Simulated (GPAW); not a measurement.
# Near-edge structure at the V L₃ edge of LaVO3 (Pm-3m), part 2 of 2

What does one-electron theory with a core hole give for the V L₃ edge of LaVO3 (Pm-3m)?

GPAW 26.7.0; X-ray absorption from dipole matrix elements to empty bands, plane-wave PAW LDA+U.

So far. Step 2 (Ground state of the crystal): The mesh shows no gap, so the system is treated as a metal and the core electron is put at the Fermi level (neutral cell). Step 3 (Spectrum without a core hole, ): The time allowed ran out, so this step gives no result.

**5. Spectrum with XCH, V atom 3**

The holes are 5.5 Å apart. In GPAW the data set carries the hole's charge, so charge=0 means a charged cell and charge=-1 a neutral one. The excited electron is kept in the cell, where it fills the lowest empty states and screens the hole. After the field has converged, empty bands are computed with the density fixed and the dipole matrix elements are summed.

The absorber has 6 O at 1.96 Å (octahedral, site symmetry m-3m).

File xas.py:

```python
import numpy as np
from ase import Atoms
from ase.parallel import parprint, paropen
from gpaw import GPAW, PW, FermiDirac, Mixer, MixerDif, setup_paths
from gpaw.test import gen
setup_paths.insert(0, '.')
gen('V', name='fch2p', xcname='LDA', corehole=(2, 1, 1), write_xml=True)
from gpaw.mpi import world
world.barrier()

atoms = Atoms('La2V2O6',
    cell=[[3.91, 3.91, 0],
     [0, 3.91, 3.91],
     [3.91, 0, 3.91]],
    scaled_positions=[[0, 0, 0],
     [0.5, 0.5, 0.5],
     [0.25, 0.25, 0.25],
     [0.75, 0.75, 0.75],
     [0, 0, 0.5],
     [0.5, 0.5, 0],
     [0, 0.5, 0],
     [0.5, 0, 0.5],
     [0.5, 0, 0],
     [0, 0.5, 0.5]],
    magmoms=[0.0, 0.0, 2.0, -2.0, 0.0, 0.0, 0.0, 0.0, 0.0, 0.0],
    pbc=True)
atoms.calc = calc = GPAW(legacy_gpaw=True, mode=PW(500), xc='LDA', setups={'V': ':d,4', 2: 'fch2p:d,4'},
    kpts={'size': (6, 6, 6), 'gamma': True}, occupations=FermiDirac(0.1),
    charge=-1, mixer=MixerDif(0.05, 8, 50), maxiter=150,
    convergence={'density': 0.0001}, txt='scf.txt')
energy = atoms.get_potential_energy() + calc.get_reference_energy()
ef = calc.get_fermi_level()
out = dict(energy=energy, fermi=ef, forces=atoms.get_forces().tolist(), magmoms=atoms.get_magnetic_moments().tolist())
parprint(f'all-electron energy {energy:.4f} eV, Fermi level {ef:.4f} eV')
ev = np.array([[calc.get_eigenvalues(k, s) for k in range(len(calc.get_ibz_k_points()))] for s in range(calc.get_number_of_spins())])
out['homo'], out['lumo'], out['counts'] = ev[ev < ef].max(), ev[ev > ef].min(), sorted(set((ev < ef).sum((0, 2)).tolist()))
out['filled'] = (ev[:, 0] < ef).sum(1).tolist()

from ase.units import Ha
from gpaw.xas import dipole_matrix_elements
nb = int(calc.get_number_of_electrons() / 2) + 94
top, nb = nb, nb + 8 + nb // 12
nscf = calc.fixed_density(kpts={'size': (7, 7, 7), 'gamma': True}, nbands=nb,
    convergence={'bands': top, 'eigenstates': 1e-5}, maxiter=60, txt='nscf.txt')
cell = atoms.cell.array
ops = [cell.T @ U.T @ np.linalg.inv(cell.T) for U in nscf.wfs.kd.symmetry.op_scc]
E = np.arange(-6, 34, 0.1)
fwhm = np.interp(E, [4, 25], [0.9, 3.5])
Y, X, zero, highest = 0, 0, 1e9, 1e9
for spin in range(nscf.get_number_of_spins()):
    wfs = nscf.wfs
    A = dipole_matrix_elements(wfs.setups[2])
    eps = np.zeros((wfs.kd.nibzkpts, nb))
    d = np.zeros((3, A.shape[1], wfs.kd.nibzkpts, nb), complex)
    for kpt in wfs.kpt_u:
        if kpt.s == spin and 2 in kpt.P_ani:
            eps[kpt.k] = kpt.eps_n * Ha
            d[:, :, kpt.k] = (kpt.weight * wfs.nspins / 2) ** 0.5 * np.inner(A, kpt.P_ani[2])
    world.sum(eps)
    world.sum(d)
    T = np.einsum('amkn,bmkn->abkn', d, d.conj()).real
    T = sum(np.einsum('ai,ijkn,bj->abkn', R, T, R) for R in ops) / len(ops)
    empty = eps > ef
    zero, highest = min(zero, eps[empty].min()), min(highest, eps[:, top - 1].min())
    lines = [(eps, T, empty)] if spin == 0 else lines + [(eps, T, empty)]
for eps, T, empty in lines:
    f = np.einsum('aakn->akn', T).reshape(3, -1)
    x = eps.ravel() - zero
    w = np.interp(x, E, fwhm) / 2.35482
    g = np.exp(-0.5 * ((E[:, None] - x) / w) ** 2) / (w * (2 * np.pi) ** 0.5)
    Y = Y + (f * empty.ravel()) @ g.T
    X = X + (f * ~empty.ravel()) @ g.T
out.update(E=E.round(2).tolist(), xas=Y.tolist(), xes=X.tolist(), zero=zero, valid=highest - zero, nk=len(eps), nb=nb)
for i in range(0, len(E), 10):
    parprint(f'{E[i]:7.2f}', *(f'{v:10.3e}' for v in Y[:, i]))
import json
with paropen('out.json', 'w') as f:
    json.dump(out, f)
```

Command:

```
OMP_NUM_THREADS=1 mpirun -n 4 gpaw python xas.py
```

Numbers of over 12 decimals in the logs are rounded to 6 here.

What it wrote:

```text
Input parameters:
  charge: -1
  convergence: {density: 0.0001}
  kpts: {gamma: True,
         size: (6, 6, 6)}
  maxiter: 150
  mixer: {backend: pulay,
          beta: 0.05,
          method: difference,
          nmaxold: 8,
          weight: 50}
  mode: {ecut: 500.0,
         name: pw}
  occupations: {fixmagmom: False,
                name: fermi-dirac,
                width: 0.1}
  setups: {2: fch2p:d,4,
           V: :d,4}

Initialize ...

[... PAW data sets ...]

Reference energy: -525051.880537  # eV

Spin-polarized calculation.
Initial magnetic moment: 0.000000

[... convergence settings ...]
Symmetries present (total): 24
  [... symmetry matrices ...]

216 k-points: 6 x 6 x 6 Monkhorst-Pack grid + [1/12,1/12,1/12]
16 k-points in the irreducible part of the Brillouin zone
       k-points in crystal coordinates                weights
   0:     0.00000000    0.00000000    0.00000000          1/216
   1:     0.16666667    0.16666667    0.00000000          6/216
   2:     0.16666667    0.16666667    0.16666667          8/216
   3:     0.33333333    0.16666667    0.16666667         12/216
   4:     0.33333333    0.33333333   -0.33333333         12/216
   5:     0.33333333    0.33333333    0.00000000          6/216
   6:     0.33333333    0.33333333    0.16666667         24/216
   7:     0.33333333    0.33333333    0.33333333          8/216
   8:     0.50000000    0.33333333   -0.33333333         24/216
   9:     0.50000000    0.33333333   -0.16666667         12/216
          ...
  15:     0.50000000    0.50000000    0.50000000          4/216

Wave functions: Plane wave expansion
  Cutoff energy: 500.000 eV
  Number of coefficients (min, max): 3010, 3071
  Pulay-stress correction: 0.000000 eV/Ang^3 (de/decut=0.000000)
  Using FFTW library
  Wavefunction extrapolation:
    Improved wavefunction reuse through dual PAW basis

Occupation numbers: Fermi-Dirac:
  width: 0.1000  # eV

Eigensolver
   Davidson(niter=2)

Densities:
  Coarse grid: 30*30*30 grid
  Fine grid: 60*60*60 grid
  Total Charge: 0.000000

Density mixing:
  Method: difference
  Backend: pulay
  Linear mixing parameter: 0.05
  old densities: 8
  Width of damping distribution: 1.1
  Damping of long wavelength oscillations: 50

[... Hamiltonian set-up ...]
Number of atoms: 10
Number of atomic orbitals: 90
Number of bands in calculation: 55
Number of valence electrons: 85
Bands to converge: occupied

... initialized

Initializing position-dependent things.

Density initialized from atomic densities
Creating initial wave functions:
  55 bands from LCAO basis set

                         V

                   La
             O

              O
        O    V    O
            O
             O
       La

Atomic positions and initial magnetic moments

Positions:
   0 La     0.000000    0.000000    0.000000    ( 0.0000,  0.0000,  0.0000)
   1 La     3.910000    3.910000    3.910000    ( 0.0000,  0.0000,  0.0000)
   2 V      1.955000    1.955000    1.955000    ( 0.0000,  0.0000,  2.0000)
   3 V      5.865000    5.865000    5.865000    ( 0.0000,  0.0000, -2.0000)
   4 O      1.955000    0.000000    1.955000    ( 0.0000,  0.0000,  0.0000)
   5 O      1.955000    3.910000    1.955000    ( 0.0000,  0.0000,  0.0000)
   6 O      0.000000    1.955000    1.955000    ( 0.0000,  0.0000,  0.0000)
   7 O      3.910000    1.955000    1.955000    ( 0.0000,  0.0000,  0.0000)
   8 O      1.955000    1.955000    0.000000    ( 0.0000,  0.0000,  0.0000)
   9 O      1.955000    1.955000    3.910000    ( 0.0000,  0.0000,  0.0000)

Unit cell:
           periodic     x           y           z      points  spacing
  1. axis:    yes    3.910000    3.910000    0.000000    30     0.1505
  2. axis:    yes    0.000000    3.910000    3.910000    30     0.1505
  3. axis:    yes    3.910000    0.000000    3.910000    30     0.1505

  Lengths:   5.529575   5.529575   5.529575
[...]
iter:  78  -101.992852c  -7.22  -4.78c   +1.0000
iter:  79  -101.992849c  -6.91  -4.80c   +1.0000
iter:  80  -101.992847c  -6.85  -5.14c   +1.0000
iter:  81  -101.992847c  -7.23  -5.60c   +1.0000
iter:  82  -101.992847c  -7.77c -5.57c   +1.0000

Converged after 82 iterations.

Dipole moment: (0.162018, 0.162018, 0.162018) |e|*Ang

Total magnetic moment: (0.000000, 0.000000, 1.000000)
Local magnetic moments:
   0 La ( 0.000000,  0.000000, -0.013065)
   1 La ( 0.000000,  0.000000, -0.013065)
   2 V  ( 0.000000,  0.000000,  2.691609)
   3 V  ( 0.000000,  0.000000, -1.792944)
   4 O  ( 0.000000,  0.000000,  0.021091)
   5 O  ( 0.000000,  0.000000,  0.021091)
   6 O  ( 0.000000,  0.000000,  0.021091)
   7 O  ( 0.000000,  0.000000,  0.021091)
   8 O  ( 0.000000,  0.000000,  0.021091)
   9 O  ( 0.000000,  0.000000,  0.021091)

Energy contributions relative to reference atoms: (reference = -525051.880537)

Kinetic:        +79.175929
Potential:      -78.423826
External:        +0.000000
XC:            -101.416476
Entropy (-ST):   -0.109419
Local:           -1.273764
SIC:             +0.000000
--------------------------
Free energy:   -102.047557
Extrapolated:  -101.992847

Spin contamination: 3.186487 electrons
Showing only first 2 kpts
                      Up                     Down
 Kpt  Band  Eigenvalues  Occupancy  Eigenvalues  Occupancy
  0    40      8.32791    1.00000      9.76653    0.99949
  0    41      8.32791    1.00000      9.76653    0.99949
  0    42      8.32792    1.00000      9.76653    0.99949
  0    43     11.67058    0.00001     11.67671    0.00001

  1    40      8.31133    1.00000      9.75228    0.99956
  1    41      8.64353    1.00000     10.17655    0.97039
  1    42      8.64354    1.00000     10.17655    0.97038
  1    43     11.98122    0.00000     11.98703    0.00000

Fermi level: 10.52549

No gap
No difference between direct/indirect transitions

Forces in eV/Ang:
  0 La    0.00000    0.00000   -0.00000
  1 La    0.00000   -0.00000    0.00000
  2 V     0.00000   -0.00000    0.00000
  3 V     0.00000    0.00000    0.00000
  4 O    -0.00000    0.22216   -0.00000
  5 O    -0.00000   -0.22216    0.00000
  6 O     0.22216   -0.00000   -0.00000
  7 O    -0.22216    0.00000    0.00000
  8 O    -0.00000    0.00000    0.22216
  9 O     0.00000    0.00000   -0.22216
Scalar-relativistic atomic LDA calculation for V (Vanadium, Z=23)
Core hole in 2p state (2p occupation: 5.0)
600 radial gridpoints.
|------------------------------------------------|
|------------------------------------------------|
[... the atom generator's iteration count ...]

Energy contributions:
-------------------------
Kinetic:     +935.603275
XC:           -41.180648
Potential:  -1821.960255
-------------------------
Total:       -927.537629

state      eigenvalue         ekin         rmax
-----------------------------------------------
1s^2.0 :  -199.368627   258.125908        0.044
2s^2.0 :   -23.815551    46.809290        0.254
2p^5.0 :   -20.377634    45.651898        0.205
3s^2.0 :    -3.220952    10.404344        0.795
3p^6.0 :    -2.256598     9.159400        0.807
3d^3.0 :    -0.750165     6.263940        0.783
4s^2.0 :    -0.475540     1.458239        2.421
4p^0.0 :    -0.304088     1.024086        2.877
-----------------------------------------------
(units: Bohr and Hartree)

Generating PAW setup
Kinetic energy of the core from tauc = 843.290244
Cutoffs:
rc(s)=2.370
rc(p)=2.420
rc(d)=2.210
rc(vbar)=2.310
rc(comp)=2.240
rc(nct)=2.420

Kinetic energy of the core states: 838.129888
Charge: 1.0
Core electrons: 9.0
Valence electrons: 13.0
Pseudo-core charge: 0.000000
Shape function alpha=1.993
Pseudo-electron charge 4.031648
state    eigenvalue         norm
--------------------------------
3s(2) :    -3.220952     0.187032
4s(2) :    -0.475540     1.036051
3p(6) :    -2.256598     0.125800
4p(0) :    -0.304088     0.994408
3d(3) :    -0.750165     0.276893
*d    :     0.249835
--------------------------------

Diagonalizing with gridspacing h=0.050

state   all-electron     PAW
-------------------------------
3s:      -3.220952    -3.221306
3p:      -2.256598    -2.257433
3d:      -0.750165    -0.750769
*f:                   -0.025383
-------------------------------
all-electron energy -525153.8734 eV, Fermi level 10.5255 eV
  -6.00  1.072e-59  1.072e-59  1.072e-59
  -5.00  2.494e-43  2.494e-43  2.494e-43
  -4.00  6.222e-30  6.222e-30  6.222e-30
  -3.00  1.675e-19  1.675e-19  1.675e-19
  -2.00  4.928e-12  4.928e-12  4.928e-12
  -1.00  1.623e-07  1.623e-07  1.623e-07
  -0.00  6.264e-06  6.264e-06  6.264e-06
[...]
31.00  3.461e-04  3.461e-04  3.461e-04
  32.00  3.453e-04  3.453e-04  3.453e-04
  33.00  3.736e-04  3.736e-04  3.736e-04
```

Elapsed: 9.6 min, on 4 MPI ranks of Arm Neoverse N1, shared host; peak memory 0.67 GiB; 38 min of CPU time.

The V L₃ spectrum, V atom 3, excited-electron core hole (neutral cell) (energy from the lowest empty level; intensity scaled to a mean of 1 over the first 20 eV):

```csv
E (eV),intensity
-2.00,0.00
-1.25,0.00
-0.50,0.00
0.25,0.00
1.00,0.06
1.75,1.37
2.50,6.48
3.25,7.40
4.00,2.71
4.75,1.84
5.50,1.51
6.25,0.94
7.00,0.23
7.75,0.02
8.50,0.01
9.25,0.01
10.00,0.02
10.75,0.03
11.50,0.07
12.25,0.13
13.00,0.19
13.75,0.26
14.50,0.35
15.25,0.44
16.00,0.47
16.75,0.47
17.50,0.46
18.25,0.43
19.00,0.37
19.75,0.28
20.50,0.22
21.25,0.20
22.00,0.21
22.75,0.21
23.50,0.21
24.25,0.19
25.00,0.19
25.75,0.19
26.50,0.23
27.25,0.27
28.00,0.31
28.75,0.32
29.50,0.32
30.25,0.30
31.00,0.29
31.75,0.29
```

Main maxima below 30 eV (height): 2.9 eV (8.88) and 16.2 eV (0.47). At an L edge the dipole rule selects empty d (and weakly s) states on the absorber, and the strong line at the onset measures the empty part of its d band. 2p–3d multiplets, which reshape such L edges, aren't in a one-electron spectrum.

The total-energy difference is 512.28 eV. One term is added: −2.57 eV, a third of the tabulated L₂–L₃ splitting, since the scalar-relativistic hole is their mean. The photon energy is then 509.72 eV. The tabulated edge of the element is 512.1 eV. The functional leaves an error of a few eV in such absolute values.

**6. Results**

| Quantity | Value |
| --- | --- |
| absorber and edge | V L₃, atom 3 of the ground-state input (counted from 1) |
| surroundings | 6 O at 1.96 Å (octahedral, site symmetry m-3m) |
| highest intensity below 24 eV | 2.9 eV above the zero, height 8.88 |
| photon energy of the zero, with the added terms | 509.7 eV (raw 512.3 eV; uncertain by a few eV) |

In words: The V L₃ edge of atom 3, with 6 O at 1.96 Å (octahedral, site symmetry m-3m), has its highest intensity of the first 24 eV at 2.9 eV above the zero, near 513 eV in photon energy (uncertain by a few eV), 8.9 times the mean level of the first 20 eV (Gaussian full width 0.9 eV up to 4 eV, rising linearly to 3.5 eV at 25 eV). 1 further run of this session is left out of this account as redundant. The hole lies in one spin channel, while the script sums the empty states of both and takes the lower zero; where the two channels are split, this blurs and shifts the curve. One-electron theory leaves out the 2p–3d multiplets that shape measured L edges of 3d elements, and the L₂ edge isn't added. The unit cell's mesh shows no gap over 0.35 eV. That is right for a metallic compound; for a small-gap or correlated insulator it would be the fault of the functional or of the assumed magnetic order, and the hole would be screened too well. The spins start antiferromagnetically in a simple order, which needn't be the measured one; gap and edge can depend on it. The holes are only 5.5 Å apart, so the shape is probably not converged with cell size; no larger cell was run here. The structure is a published determination, not relaxed.

[Banner, clock and machine lines of the logs are left out without a mark of their own.]

[Logs are printed without paths, hosts, clocks, repeated set-up lines and the standing remarks that a program may print on its own settings, such as how far it seeks lower states.]

[Hosts, paths, dates, database ids (printed as entryN), source tags and the programs' standing remarks are cut or masked in the printed files.]

[Lists of maxima count a maximum above −3 eV only where it reaches 4 % of the highest in the window and stands out from its surroundings by 2 % of it (1.5 % where it reaches 55 %); shoulders and weaker maxima are passed over, and of the rest the first, up to two pre-edge ones and the few strongest are named.]
